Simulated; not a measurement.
# RbCl (Pm-3m): phonons and vibrational spectra

Wanted: vibrations and spectra of RbCl (Pm-3m); the cell is already relaxed. After the zone centre comes a 4×4×4 q mesh on a 8×8×8 k mesh.

Method: DFT LDA, scalar-relativistic, plane waves, PAW; PAW set soft_1.

## (1) Starting point

The structure is cubic, space group Pm-3m (No. 221). Conventional cell: a = 3.785 Å, b = 3.785 Å, c = 3.785 Å, α = 90.00°, β = 90.00°, γ = 90.00°. Rb has 8 Cl at 3.28 Å nearest. Nearest to Cl lie 8 Rb at 3.28 Å. Farther neighbours and most contacts between anions are not listed.

## (2) Zone-centre response

The cell comes from relaxations at this level that are not shown. The zone centre comes first: it holds the modes that light can see, as far as symmetry allows. The response to a homogeneous field gives the Born charges and the dielectric tensor.

The input, input.yaml:

```yaml
crystal:
  lattice:
    - [3.7848793224, 0.0, 0.0]
    - [0.0, 3.7848793224, 0.0]
    - [0.0, 0.0, 3.7848793224]
  atoms:
    - { symbol: Rb, position: [0.0, 0.0, 0.0] }
    - { symbol: Cl, position: [0.5, 0.5, 0.5] }
kpoints:
  mp_grid: { grid: [8, 8, 8] }
hamiltonian:
  xc: lda
  pseudopotentials: { kind: paw, paw: { folder: soft_1 }, xc_functional: pbe }
scf:
  occupations: { method: fixed }
output:
  eigenvalues: true
phonons:
  method: dfpt
  dielectric: true
  rigid_motions: translations
```

The run is started by

```
> dft run input.yaml --threads 4 --pin off --max-ram 10240MiB --backend cpu --events-out ev --progress --plain --runs-dir out
```

Numbers of over 12 decimals in the logs are rounded to 6 here.

What it wrote:

```text
Engine: dft, aarch64-unknown-linux-gnu
Pseudopotentials: kind: paw
Pseudopotential: Rb, paw, valence charge 9, recommended cutoff 420 eV (normal), soft_1/Rb.paw
Pseudopotential: Cl, paw, valence charge 7, recommended cutoff 420 eV (normal), soft_1/Cl.paw
Functional definition: SPW92
  exchange = slater_x
  correlation = pw_c
Crystal: 2 atoms, lattice volume = 54.220 Å³
Basis set: ecut = 420 eV, 1045 PW (Γ), exchange–correlation on 54×54×54 points (8 copies of the dense FFT grid, shifted against one another)
Bands: 12, of which v1, the nominal top of the filled ones, is band 8 counted from 1 (7 counted from 0)
Symmetry: 48 space group operations
k-points: 75 of 512 (irreducible under 8 space group operations, time reversal used)
Non-local potential: Rb, projectors of the file, l = 0: 3, l = 1: 2, l = 2: 2
Non-local potential: Cl, projectors of the file, l = 0: 2, l = 1: 2, l = 2: 1
PAW form: soft (Blöchl's): semilocal exchange-correlation on the pseudo side does not see the compensation charge
PAW frozen core: Rb, regenerated for the run's functional, and the local potential with it (the file was generated under x = pbe(κ = 0.804, μ = 0.219515), c = pbe(β = 0.066725))
PAW frozen core: Cl, regenerated for the run's functional, and the local potential with it (the file was generated under x = pbe(κ = 0.804, μ = 0.219515), c = pbe(β = 0.066725))
PAW one-centre angular grid: Rb, 110 points (default); XC on 64 Gauss nodes
PAW one-centre angular grid: Cl, 110 points (default); XC on 64 Gauss nodes
Initial density: superposition of atomic densities (chi_scale 0.1, normalization cell, long waves kept (reshape's long-wave potential 0.00 eV rms))
Initial wavefunctions: pseudopotential atomic-orbital guess
Functional: x = slater, c = lda
SCF iter   1: F=—  HF=-4219.545227 eV  |F-HF|=—  |Δ(HF+E_count)|=         —  Δρ=4.54e-2  dr2=2.02e0  ethr=3.10e-3  ⟨swp⟩=6.3  Hψ=5262  notcnv=0  defer=121
preconditioner: auto → none  [insulator: Δε(μ)=3.735 eV  Ē_g=13.703 eV  n_scr=6 (ndim 8)  ℏωp=18.9 eV  f_vac=0.000  ε∞_Penn≈2.9]
SCF iter   2: F=—  HF=-4218.808042 eV  |F-HF|=—  |Δ(HF+E_count)|=   7.37e-1  Δρ=1.34e-2  dr2=1.28e-1  ethr=3.10e-3  ⟨swp⟩=3.0  Hψ=2617  notcnv=0  defer=80
SCF iter   3: F=—  HF=-4218.766514 eV  |F-HF|=—  |Δ(HF+E_count)|=   4.15e-2  Δρ=3.43e-3  dr2=6.21e-3  ethr=7.99e-4  ⟨swp⟩=2.1  Hψ=1480  notcnv=0  defer=141
SCF iter   4: F=—  HF=-4218.765882 eV  |F-HF|=—  |Δ(HF+E_count)|=   6.31e-4  Δρ=1.07e-3  dr2=3.51e-4  ethr=3.88e-5  ⟨swp⟩=2.6  Hψ=2050  notcnv=0  defer=143
SCF iter   5: F=—  HF=-4218.766003 eV  |F-HF|=—  |Δ(HF+E_count)|=   1.21e-4  Δρ=7.90e-5  dr2=5.00e-6  ethr=2.19e-6  ⟨swp⟩=2.0  Hψ=1657  notcnv=0  defer=143
SCF iter   6: F=—  HF=-4218.766001 eV  |F-HF|=—  |Δ(HF+E_count)|=   2.50e-6  Δρ=1.51e-5  dr2=6.34e-8  ethr=3.12e-8  ⟨swp⟩=2.1  Hψ=1165  notcnv=0  defer=16
SCF iter   7: F=—  HF=-4218.766001 eV  |F-HF|=—  |Δ(HF+E_count)|=   1.51e-7  Δρ=1.36e-6  dr2=4.09e-10  ethr=3.96e-10  ⟨swp⟩=2.1  Hψ=1492  notcnv=0  defer=13
SCF iter   8: F=-4218.766001 eV  HF=-4218.766001 eV  |F-HF|=1.36e-11  |Δ(HF+E_count)|=  9.82e-11  Δρ=1.71e-7  dr2=2.08e-11  ethr=1.00e-12  ⟨swp⟩=9.5  Hψ=6780  notcnv=0
SCF 1 converged in 8 iterations: F = -4218.766001 eV  dr2 = 2.08e-11
  greatest PAW one-centre occupation: 0.973 electrons in one spin orbital (limit 2), on the Rb atom at site 0 (counted from 0), in its partial waves of l = 0
DFPT response loops at Γ: preconditioner auto → none (the input reference at scf.mixing.eps_inf says where Resta's filter doesn't serve); β = 0.50; Broyden in place of MSR1
SCF converged after 8 iterations
Free energy (F): -4218.766001 eV
Harris-Foulkes:  -4218.766001 eV  (|F-HF|=1.36e-11)
Internal energy: -4218.766001 eV  (E = F + TS)
E sigma→0 (E₀):  -4218.766001 eV
Fermi energy:    3.391523 eV
--- Per-component energies (eV) ---
  E_band       = -73.891847
  E_kinetic    = 335.554907
  E_local      = -664.519615  (includes V_loc(G=0)·N_el)
  E_nonlocal   = 224.790775
  E_hartree    = 162.078145
  E_xc         = -230.247682
  E_vxc        = -246.559356  (∫ρ·V_xc dr)
  E_paw        = -3153.026694  (= ΣΔE_a)
  E_vpaw       = -47.315034  (= ΣTr[D̂ρ^β])
  E_aug_tail   = 0.000095  (compensation charges beyond the density's cutoff)
  E_ewald      = -893.857682
  E_core_change = 0.461751  (= ΣΔE_core)
  E_smearing   = -0.000000  (= −TS)
  E_closure    = -0.000000  (closes the sum)
  Σ components = -4218.766001   (vs F -4218.766001, Δ=0.00e0)
--- Band table (eV; the first three rows and the last of 75) ---
  k-point 0: bands = [... 4 lower, -4.7794, 3.3195, 3.3195, 3.3195, 8.4955, 9.1965, 9.1965, 14.5980]
  k-point 1: bands = [... 4 lower, -4.7630, 2.9746, 3.2918, 3.2918, 8.9415, 9.3364, 9.6295, 14.4826]
  k-point 2: bands = [... 4 lower, -4.7230, 2.2870, 3.2228, 3.2228, 9.7428, 9.9843, 10.7033, 14.3191]
  k-point 74: bands = [... 4 lower, -5.2379, 1.8242, 1.8242, 1.8242, 13.2705, 13.2705, 13.2705, 13.5526]
--- Phonons (Γ-DFPT): 2 representative perturbations + reference, on 75 of 512 k-points (Σ response iterations 6) ---
  k mesh reduced under 8 symmetry operations, with k and −k counted as one. Each operation leaves every solved perturbation unchanged. A smaller set is not considered because the run solves the response to a homogeneous field
  ASR residual: 4.094e-4 → 0.000e0 eV/Å²; symmetrization residual: 3.426e-6 eV/Å²
  ASR residual per site (eV/Å²): 4.09e-4 7.07e-5
  Γ frequencies (cm⁻¹): 0.00 0.00 0.00 120.04 120.04 120.04
  ε∞ (high-frequency dielectric tensor):
        2.902842    -0.000000    -0.000000
        0.000000     2.902842     0.000000
        0.000000     0.000000     2.902842
  ε⁰ (static dielectric tensor: ions relaxed, cell fixed):
        6.730890    -0.000000    -0.000000
       -0.000000     6.730890     0.000000
       -0.000000     0.000000     6.730890
  ε⁰ − ε∞ (ionic part):
        3.828048    -0.000000    -0.000000
       -0.000000     3.828048     0.000000
       -0.000000     0.000000     3.828048
  softest optical mode at Γ: 120.04 cm⁻¹; the repairs (sum rule, projections) moved no ω² at Γ by more than (1.21 cm⁻¹)²
  Born effective charges Z* (e; rows j = field, columns β = displacement):
    site 0:
         1.23407   -0.00000   -0.00000
        -0.00000    1.23407    0.00000
         0.00000    0.00000    1.23407
    site 1:
        -1.23407    0.00000    0.00000
         0.00000   -1.23407    0.00000
         0.00000    0.00000   -1.23407
  Z* charge neutrality: 2.851e-5 e pre-enforcement
  k-mesh period / interband length: 30.3 Å / 1.44 Å = 20.96 at k = (0.0000, 0.0000, 0.0000), direct gap 5.176 eV — 14 or more, which is no proof of convergence
  optical modes at Γ without the LO–TO term, one row a degenerate level:
      ω (cm⁻¹)  modes    IR ((D/Å)²/amu)
        120.04      3             4.2066
  optical modes at Γ + LO–TO along q̂ = [1.0000, 0.0000, 0.0000]:
      ω (cm⁻¹)  modes    IR ((D/Å)²/amu)
        120.04      2             2.8044
        182.79      1             1.4022
  optical modes at Γ + LO–TO along q̂ = [0.0000, 1.0000, 0.0000]:
      ω (cm⁻¹)  modes    IR ((D/Å)²/amu)
        120.04      2             2.8044
        182.79      1             1.4022
  optical modes at Γ + LO–TO along q̂ = [0.0000, 0.0000, 1.0000]:
      ω (cm⁻¹)  modes    IR ((D/Å)²/amu)
        120.04      2             2.8044
        182.79      1             1.4022
```

Elapsed: 5.7 s, on 4 threads of Arm Neoverse V1, shared host; peak memory 0.57 GiB; 21 s of CPU time.

The column dr2 measures how far the density is from self-consistency, as an energy; F and HF (Harris–Foulkes) agree once it is small.

Numbers from this step:

```
gap on the k-mesh                                       : 5.104 eV
volume per atom                                         : 27.11 Å³
sum-rule residual before enforcement                    : 4.09e-4 eV/Å²
miss of the charge sum rule                             : 2.85e-5 e
point group                                             : m-3m
highest optical mode at the zone centre (no LO-TO term) : 120.0 cm⁻¹
lowest optical zone-centre mode                         : 120.0 cm⁻¹
mean high-frequency dielectric constant                 : 2.903
largest Born charge (third of the trace)                : 1.234 e
mean static dielectric constant                         : 6.731
top of the zone-centre spectrum with the field          : 182.8 cm⁻¹
```

Without the LO-TO term. Patterns of degenerate modes are one choice out of their space. The modes at Γ (shares of kinetic energy by element, %):

| mode | frequency (cm⁻¹) | symmetry | Rb % | Cl % |
| --- | --- | --- | --- | --- |
| 1 | 0.0 | acoustic | 71 | 29 |
| 2 | 0.0 | acoustic | 71 | 29 |
| 3 | 0.0 | acoustic | 71 | 29 |
| 4 | 120.0 | T1u | 29 | 71 |
| 5 | 120.0 | T1u | 29 | 71 |
| 6 | 120.0 | T1u | 29 | 71 |

Displacements in mode 6 (120.0 cm⁻¹), the largest set to 1:
```
Rb1  0.00 -0.41  0.00
Cl2  0.00  1.00  0.00
```

Optical modes at the zone centre, without and with the macroscopic field of the longitudinal modes; each column is sorted by frequency, so a row need not hold one and the same mode. Modes with and without the field, by row:

| rank among optical modes | no field (cm⁻¹) | q along (1, 0, 0) (cm⁻¹) |
| --- | --- | --- |
| 1 | 120 | 120 |
| 2 | 120 | 120 |
| 3 | 120 | 182.8 |

Born charge (rows field, columns displacement) (e), principal values of the symmetric part by kind of site:

| atom | atoms with these values | low | middle | high | mean |
| --- | --- | --- | --- | --- | --- |
| Rb1 | 1 | 1.23 | 1.23 | 1.23 | 1.23 |
| Cl2 | 1 | -1.23 | -1.23 | -1.23 | -1.23 |

In full for Rb1:

```
1.23 0.00 0.00
0.00 1.23 0.00
0.00 0.00 1.23
```

High-frequency dielectric tensor:

```
2.90 0.00 0.00
0.00 2.90 0.00
0.00 0.00 2.90
```

Static dielectric tensor (ions relaxed, fixed cell):

```
6.73 0.00 0.00
0.00 6.73 0.00
0.00 0.00 6.73
```

Transverse modes. Infrared lines, with heights relative to the strongest:

| position (cm⁻¹) | label | relative intensity |
| --- | --- | --- |
| 120 | T1u | 100 |

Before it was imposed, the acoustic sum rule was missed by 4.1e-4 eV/Å² and the charge sum rule by 2.9e-5 e. Small misses are needed for a sound result but don't prove that mesh and cutoff are converged. The lowest optical mode is real, 120 cm⁻¹.

(Part 1 of 3 ends here.)

[Logs are printed without paths, hosts, clocks, repeated set-up lines and the standing remarks that a program may print on its own settings, such as how far it seeks lower states.]

[Hosts, paths, dates, database ids (printed as entryN), source tags and the programs' standing remarks are cut or masked in the printed files.]
